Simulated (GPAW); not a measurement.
# RbCl (Pm-3m): G0W0 on several meshes in GPAW

How does the mesh move the gap of RbCl (Pm-3m)?

Main program and level: GPAW 26.7.0; LDA and many-body steps on it, plane waves.

## (1) Starting point

It takes space group Pm-3m (No. 221, cubic). The conventional cell has a = 3.936 Å, b = 3.936 Å, c = 3.936 Å, α = 90.00°, β = 90.00°, γ = 90.00°. Nearest to Rb lie 8 Cl at 3.41 Å. Nearest to Cl lie 8 Rb at 3.41 Å. Farther neighbours and most contacts between anions are not listed.

Structure file:

```xyz
2
Lattice="3.9360 0.0000 0.0000 0.0000 3.9360 0.0000 0.0000 0.0000 3.9360" Properties=species:S:1:pos:R:3 pbc="T T T"
Rb    0.0000    0.0000    0.0000
Cl    1.9680    1.9680    1.9680
```

The cell and positions are those that the Materials Project relaxed with its own functionals (PBE, PBE+U or r2SCAN), kept fixed. This is not the form that RbCl usually takes at ambient conditions.

## (2) Empty states on the mesh, 4×4×4 mesh, 401 bands

This step: GPAW 26.7.0; DFT, LDA, plane waves, PAW.

The sums over transitions need many empty states on a uniform mesh; this step solves for them.

run.py reads:

```python
import json
import numpy as np
from gpaw.mpi import world
from gpaw import GPAW

calc = GPAW('gs.gpw').fixed_density(kpts={'size': (4, 4, 4), 'gamma': True},
    parallel={'domain': 1, 'band': 1},
    txt='nscf.txt')
calc.diagonalize_full_hamiltonian(nbands=401)
calc.write('full.gpw', mode='all')
res = {}
kpts = calc.get_ibz_k_points()
res['kpts'] = kpts
res['eigenvalues'] = [calc.get_eigenvalues(kpt=k) for k in range(len(kpts))]
res['n_electrons'] = calc.get_number_of_electrons()

if world.rank == 0:
    with open('result.json', 'w') as f:
        json.dump(res, f, default=lambda x: x.tolist())
```

Command:

```sh
> mpirun -n 4 gpaw python run.py
```

Numbers of over 12 decimals in the logs are rounded to 6 here.

Log:

```text
Diagonalizing LCAO Hamiltonian
Converting LCAO to pw mode
convergence criteria:
- Maximum integral of absolute [eigenst]ate change: 4e-08 eV^2 / valence electron
maximum number of iterations: 100

SCF iterations
|iter     |     time |      energy | eigst |  dens |
|iter:   1|  |             | +1.49 |       |
|iter:   2|  |             | +0.21 |       |
|iter:   3|  |             | -0.10 |       |
[...]
|iter:   8|  |             | -5.84 |       |
|iter:   9|  |             | -6.88 |       |
|iter:  10|  |             | -7.61c|       |
SCF steps: 10
  __  _  _
 | _ |_)|_||  |
 |__||  | ||/\| - 26.7.0

Input parameters:
  mode=PW(ecut=450.000000),
  convergence={'density': 1e-06, 'bands': -3},
  gpts=array([20, 20, 20]),
  kpts=MonkhorstPack(size=(4, 4, 4), gamma=True),
  maxiter=100,
  nbands=15,
  occupations=Occupations(name='fermi-dirac', width=0.001, fixmagmom=False),
  parallel={'domain': 1, 'band': 1},
  xc=XC(name='LDA')
Matrix size: 1357x1357
# Writing to full.gpw (mode='all')
  [... matrices ...]

timing:  # [seconds]
  Total: 8.843  # ━━━━━━━━━━━━━━━━━━━━━━━━━━━━━━━━━━━━━━━━━━━━━━━━━━━━━━━━━━━
```

Wall time 13 s (4 MPI ranks of Arm Neoverse V1, shared host); peak memory 1.2 GiB; 50 s of CPU time.

Numbers from this step:

- gap: 4.527 eV
- k of the valence top: 0.5, 0.5, 0
- k of the conduction bottom: 0, 0, 0
- least direct gap: 4.624 eV
- k points computed: 10
- lowest point of the top converged band, above the valence top: 191.7116 eV

On this mesh the gap is 4.527 eV.

## (3) 4×4×4

G0W0 replaces the xc potential by the self-energy, built once from these orbitals. Only a window of levels is corrected, while the sums run over the empty bands that the input names.

This step: G0W0 on LDA, plane waves, PAW.

run.py reads:

```python
import json
import numpy as np
from gpaw.mpi import world
from gpaw.response.g0w0 import G0W0

gw = G0W0('full.gpw',
    filename='gw',
    kpts=[0, 7],
    bands=(6, 10),
    ecut=60,
    nbands=64,
    integrate_gamma='WS',
    ppa=True)
gw.calculate()
res = {mode: {k: v for k, v in r.items() if k != 'sigma_eskwn'}
       for mode, r in gw.all_results.items()}

if world.rank == 0:
    with open('result.json', 'w') as f:
        json.dump(res, f, default=lambda x: x.tolist())
```

Command:

```sh
> mpirun -n 4 gpaw python run.py
```

Log:

```text
Using integrator: PointIntegrator
FrequencyGridDescriptor(from 0.000+0.000j to 0.000+27.211j eV, 2 points)
Nonperiodic BCs:  [False False False]
Using integrator: PointIntegrator
FrequencyGridDescriptor(from 0.000+0.000j to 0.000+27.211j eV, 2 points)
Nonperiodic BCs:  [False False False]
  ___  _ _ _
 |   || | | |
 | | || | | |
 |__ ||_____|
 |___|

BZ k-points: Symmetries present (total): 48

  [... matrices ...]
64 k-points: 4 x 4 x 4 Monkhorst-Pack grid + [1/8,1/8,1/8]
10 k-points in the irreducible part of the Brillouin zone
       k-points in crystal coordinates                weights
   0:     0.00000000    0.00000000    0.00000000          1/64
   1:     0.25000000    0.00000000    0.00000000          6/64
   2:     0.25000000    0.25000000    0.00000000         12/64
   3:     0.25000000    0.25000000    0.25000000          8/64
   4:     0.50000000    0.00000000    0.00000000          3/64
   5:     0.50000000    0.25000000    0.00000000         12/64
   6:     0.50000000    0.25000000    0.25000000         12/64
   7:     0.50000000    0.50000000    0.00000000          3/64
   8:     0.50000000    0.50000000    0.25000000          6/64
   9:     0.50000000    0.50000000    0.50000000          1/64

Distributing spins, k-points and bands (1 x 2 x 4) over 4 processes
Number of blocks: 1

Quasi particle states:
k-points (IBZ indices): [0, 7]
Band range: (6, 10)
  [... matrices ...]
Computational parameters:
Plane wave cut-off: 60 eV
Number of bands: 64
Coulomb cutoff: None
Broadening: 0.1 eV

fxc modes: GW
Kernel: RPA
Using Godby-Needs plasmon-pole approximation:
  Fitting energy: i*E0, E0 = 1.000 Hartree
Summing all q:

Calculating screened Coulomb potential
No Coulomb truncation
FrequencyGridDescriptor(from 0.000+0.000j to 0.000+27.211j eV, 2 points)
Removing empty qpoint cache files...

Calculating chi0 body with:
    Ground state adapter containing:
    Number of spins: 1
    Number of kpoints: 64
    Number of irreducible kpoints: 10
    Number of completely occupied states: 8
    Number of partially occupied states: 8
    Occupied states memory: 0.9765625 M / cpu

    Linear response parametrization:
    q_c: [0.0, 0.0, 0.0]
    Number of frequency points: 2
    Planewave cutoff: 60.0
    Number of bands: 64
    Number of planewaves: 81
    Broadening (eta): 1e-06
    comm.size: 4
    kncomm.size: 4
    blockcomm.size: 1

    Memory estimate of potentially large arrays:
        chi0_wGG: 0.200226 M / cpu
Integrating chi0 body.

Symmetries of q_c:
    Direct symmetries (Uq -> q): 48
    Indirect symmetries (TUq -> q): 0
In total 48 allowed symmetries.

  [... matrices ...]
10 groups of equivalent kpoints. 84.375% reduction.

Integral kind: response function
Integrating chi0 head and wings.

Symmetries of q_c:
    Direct symmetries (Uq -> q): 48
    Indirect symmetries (TUq -> q): 0
In total 48 allowed symmetries.

  [... matrices ...]
10 groups of equivalent kpoints. 84.375% reduction.

Integral kind: response function wings

Calculating chi0 body with:
    Ground state adapter containing:
    Number of spins: 1
    Number of kpoints: 64
    Number of irreducible kpoints: 10
    Number of completely occupied states: 8
    Number of partially occupied states: 8
    Occupied states memory: 0.9765625 M / cpu

    Linear response parametrization:
[... the further q-points ...]

Results:
f:      Occupation numbers
eps:     KS-eigenvalues [eV]
vxc:     KS vxc [eV]
exx:     Exact exchange [eV]
sigma:   Self-energies [eV]
dsigma:  Self-energy derivatives
Z:       Renormalization factors
qp:      QP-energies [eV]

k-point 0 (0): (0.000, 0.000, 0.000)                GW
band       f     eps     vxc     exx   sigma  dsigma       Z      qp
                                                                   GW
   6   1.000   0.812 -16.614 -20.778   2.550  -0.252   0.799  -0.476
   7   1.000   0.812 -16.614 -20.778   2.550  -0.252   0.799  -0.477
   8   0.000   5.436 -10.061  -5.418  -3.115  -0.151   0.869   6.763
   9   0.000   6.837  -8.746  -3.985  -2.995  -0.147   0.872   8.375

k-point 1 (7): (0.500, 0.500, 0.000)                GW
band       f     eps     vxc     exx   sigma  dsigma       Z      qp
                                                                   GW
   6   1.000   0.044 -15.788 -20.183   2.640  -0.271   0.787  -1.336
   7   1.000   0.909 -16.642 -20.804   2.552  -0.251   0.799  -0.378
   8   0.000   6.747  -9.054  -4.252  -3.078  -0.148   0.871   8.250
   9   0.000   7.548  -9.753  -4.853  -3.045  -0.151   0.869   9.160
```

It took 11 s on 4 MPI ranks; peak memory 0.96 GiB.

Numbers from this step:

```yaml
g0w0_gap_on_the_points_computed: 7.141 eV
least_direct_g0w0_gap_on_the_computed_points: 7.239 eV
z_at_the_valence_top: 0.7993
z_at_the_conduction_bottom: 0.8688
starting_gap_on_the_mesh: 4.527 eV
k_of_the_valence_top: 0.5, 0.5, 0
k_of_the_conduction_bottom: 0, 0, 0
```

The gap on the mesh goes from 4.53 eV to 7.14 eV, a correction of +2.61 eV.

## (4) Empty states on the mesh, 6×6×6 mesh, 74 bands

This step: DFT, LDA, plane waves, PAW.

run.py reads:

```python
import json
import numpy as np
from gpaw.mpi import world
from gpaw import GPAW

calc = GPAW('gs.gpw').fixed_density(kpts={'size': (6, 6, 6), 'gamma': True},
    nbands=86,
    convergence={'bands': 74},
    txt='nscf.txt')
calc.write('full.gpw', mode='all')
res = {}
kpts = calc.get_ibz_k_points()
res['kpts'] = kpts
res['eigenvalues'] = [calc.get_eigenvalues(kpt=k) for k in range(len(kpts))]
res['n_electrons'] = calc.get_number_of_electrons()

if world.rank == 0:
    with open('result.json', 'w') as f:
        json.dump(res, f, default=lambda x: x.tolist())
```

Command:

```sh
> mpirun -n 4 gpaw python run.py
```

Log:

```text
Diagonalizing LCAO Hamiltonian
Converting LCAO to pw mode
convergence criteria:
- Maximum integral of absolute [eigenst]ate change: 4e-08 eV^2 / valence electron
maximum number of iterations: 100

SCF iterations
|iter     |     time |      energy | eigst |  dens |
|iter:   1|  |             | +4.09 |       |
|iter:   2|  |             | +2.88 |       |
|iter:   3|  |             | +1.72 |       |
[...]
|iter:  12|  |             | -6.67 |       |
|iter:  13|  |             | -7.23 |       |
|iter:  14|  |             | -7.88c|       |
SCF steps: 14
  __  _  _
 | _ |_)|_||  |
 |__||  | ||/\| - 26.7.0

Input parameters:
  mode=PW(ecut=450.000000),
  convergence={'bands': 74},
  gpts=array([20, 20, 20]),
  kpts=MonkhorstPack(size=(6, 6, 6), gamma=True),
  maxiter=100,
  nbands=86,
  occupations=Occupations(name='fermi-dirac', width=0.001, fixmagmom=False),
  parallel={},
  xc=XC(name='LDA')
# Writing to full.gpw (mode='all')
  [... matrices ...]

timing:  # [seconds]
  Total: 0.046  # ━━━━━━━━━━━━━━━━━━━━━━━━━━━━━━━━━━━━━━━━━━━━━━━━━━━━━━━━━━━
```

It took 15 s on 4 MPI ranks; peak memory 0.66 GiB.

Numbers from this step:

| Property | Result |
| --- | --- |
| gap | 4.527 eV |
| k of the valence top | 0.5, 0.5, 0 |
| k of the conduction bottom | 0, 0, 0 |
| least direct gap | 4.624 eV |
| k points computed | 20 |
| lowest point of the top converged band, above the valence top | 54.4163 eV |

On this mesh the gap is 4.527 eV.

## (5) 6×6×6

This step: G0W0 on LDA, plane waves, PAW.

run.py reads:

```python
import json
import numpy as np
from gpaw.mpi import world
from gpaw.response.g0w0 import G0W0

gw = G0W0('full.gpw',
    filename='gw',
    kpts=[0, 16],
    bands=(6, 10),
    ecut=60,
    nbands=64,
    integrate_gamma='WS',
    ppa=True)
gw.calculate()
res = {mode: {k: v for k, v in r.items() if k != 'sigma_eskwn'}
       for mode, r in gw.all_results.items()}

if world.rank == 0:
    with open('result.json', 'w') as f:
        json.dump(res, f, default=lambda x: x.tolist())
```

Command:

```sh
> mpirun -n 4 gpaw python run.py
```

Log:

```text
Using integrator: PointIntegrator
FrequencyGridDescriptor(from 0.000+0.000j to 0.000+27.211j eV, 2 points)
Nonperiodic BCs:  [False False False]
Using integrator: PointIntegrator
FrequencyGridDescriptor(from 0.000+0.000j to 0.000+27.211j eV, 2 points)
Nonperiodic BCs:  [False False False]
  ___  _ _ _
 |   || | | |
 | | || | | |
 |__ ||_____|
 |___|

BZ k-points: Symmetries present (total): 48

  [... matrices ...]
216 k-points: 6 x 6 x 6 Monkhorst-Pack grid + [1/12,1/12,1/12]
20 k-points in the irreducible part of the Brillouin zone
       k-points in crystal coordinates                weights
   0:     0.00000000    0.00000000    0.00000000          1/216
   1:     0.16666667    0.00000000    0.00000000          6/216
   2:     0.16666667    0.16666667    0.00000000         12/216
[...]
9:     0.33333333    0.33333333    0.33333333          8/216
          ...
  19:     0.50000000    0.50000000    0.50000000          1/216

Distributing spins, k-points and bands (1 x 2 x 4) over 4 processes
Number of blocks: 1

Quasi particle states:
k-points (IBZ indices): [0, 16]
Band range: (6, 10)
  [... matrices ...]
Computational parameters:
Plane wave cut-off: 60 eV
Number of bands: 64
Coulomb cutoff: None
Broadening: 0.1 eV

fxc modes: GW
Kernel: RPA
Using Godby-Needs plasmon-pole approximation:
  Fitting energy: i*E0, E0 = 1.000 Hartree
Summing all q:

Calculating screened Coulomb potential
No Coulomb truncation
FrequencyGridDescriptor(from 0.000+0.000j to 0.000+27.211j eV, 2 points)
Removing empty qpoint cache files...

Calculating chi0 body with:
    Ground state adapter containing:
    Number of spins: 1
    Number of kpoints: 216
    Number of irreducible kpoints: 20
    Number of completely occupied states: 8
[...]
q_c: [1.3877787807814457e-17, 1.3877787807814457e-17, 1.3877787807814457e-17]
    Number of frequency points: 2
    Planewave cutoff: 60.0
    Number of bands: 64
    Number of planewaves: 81
    Broadening (eta): 1e-06
    comm.size: 4
    kncomm.size: 4
    blockcomm.size: 1

    Memory estimate of potentially large arrays:
        chi0_wGG: 0.200226 M / cpu
Integrating chi0 body.

Symmetries of q_c:
    Direct symmetries (Uq -> q): 48
    Indirect symmetries (TUq -> q): 0
In total 48 allowed symmetries.

  [... matrices ...]
20 groups of equivalent kpoints. 90.740741% reduction.

Integral kind: response function
Integrating chi0 head and wings.

Symmetries of q_c:
    Direct symmetries (Uq -> q): 48
    Indirect symmetries (TUq -> q): 0
In total 48 allowed symmetries.

  [... matrices ...]
20 groups of equivalent kpoints. 90.740741% reduction.

Integral kind: response function wings

Calculating chi0 body with:
    Ground state adapter containing:
    Number of spins: 1
    Number of kpoints: 216
    Number of irreducible kpoints: 20
    Number of completely occupied states: 8
    Number of partially occupied states: 8
[... the further q-points ...]

Results:
f:      Occupation numbers
eps:     KS-eigenvalues [eV]
vxc:     KS vxc [eV]
exx:     Exact exchange [eV]
sigma:   Self-energies [eV]
dsigma:  Self-energy derivatives
Z:       Renormalization factors
qp:      QP-energies [eV]

k-point 0 (0): (0.000, 0.000, 0.000)                GW
band       f     eps     vxc     exx   sigma  dsigma       Z      qp
                                                                   GW
   6   1.000   0.812 -16.614 -20.766   2.545  -0.254   0.797  -0.469
   7   1.000   0.812 -16.614 -20.766   2.545  -0.254   0.797  -0.469
   8   0.000   5.436 -10.061  -5.437  -3.100  -0.151   0.869   6.760
[...]
k-point 1 (16): (0.500, 0.500, 0.000)                GW
band       f     eps     vxc     exx   sigma  dsigma       Z      qp
                                                                   GW
[...]
8   0.000   6.747  -9.054  -4.253  -3.073  -0.147   0.872   8.254
   9   0.000   7.548  -9.753  -4.859  -3.040  -0.153   0.867   9.156
```

It took 36 s on 4 MPI ranks; peak memory 1.2 GiB; 2.4 min of CPU time.

Numbers from this step:

```
G0W0 gap on the points computed              : 7.132 eV
least direct G0W0 gap on the computed points : 7.229 eV
Z at the valence top                         : 0.7981
Z at the conduction bottom                   : 0.8691
starting gap on the mesh                     : 4.527 eV
k of the valence top                         : 0.5, 0.5, 0
k of the conduction bottom                   : 0, 0, 0
```

Against G0W0 in GPAW (4×4×4 mesh, 64 bands, screening to 60 eV, Godby-Needs plasmon pole), the gap moves by −0.008 eV.

## (6) The runs together

Times are wall times on 4 MPI ranks of Arm Neoverse V1, shared host, good to a factor of about two.

```tsv
run	mesh	bands	screening cutoff (eV)	DFT gap (eV)	gap on the mesh (eV)	direct (eV)	time
4×4×4	4×4×4	64	60	4.527	7.141	7.239	11 s
6×6×6	6×6×6	64	60	4.527	7.132	7.229	36 s
```

## (7) Outcome

```json
{"4×4×4": "7.141 eV", "6×6×6": "7.132 eV", "known limits": "not at the basis limit; no spin-orbit coupling; coarse k mesh"}
```

In words: 6×6×6: −0.008 eV against 4×4×4. Bands and cutoff are finite, so the gap is not at the basis limit. The miss can reach some tenths of an eV and take either sign; the mesh is an error of its own. These stock PAW sets were not made for GW. In the G0W0 runs levels were corrected at 2 k points alone, so a gap called «on the mesh» is the least over those, and an edge elsewhere would be missed. The 4×4×4 mesh is coarse for this cell, which bears on the long-range parts of exchange and screening. The many-body steps are scalar-relativistic: spin-orbit coupling is not in them.

[Paths, hosts, dates, memory and timing lines, banners, echoed tables and standing remarks are left out of the program output.]

[Logs are printed without paths, hosts, clocks, repeated set-up lines and the standing remarks that a program may print on its own settings, such as how far it seeks lower states.]

[Runs of the session that timed out or met a known fault of the program may be left out.]

[Hosts, paths, dates, database ids (printed as entryN), source tags and the programs' standing remarks are cut or masked in the printed files.]
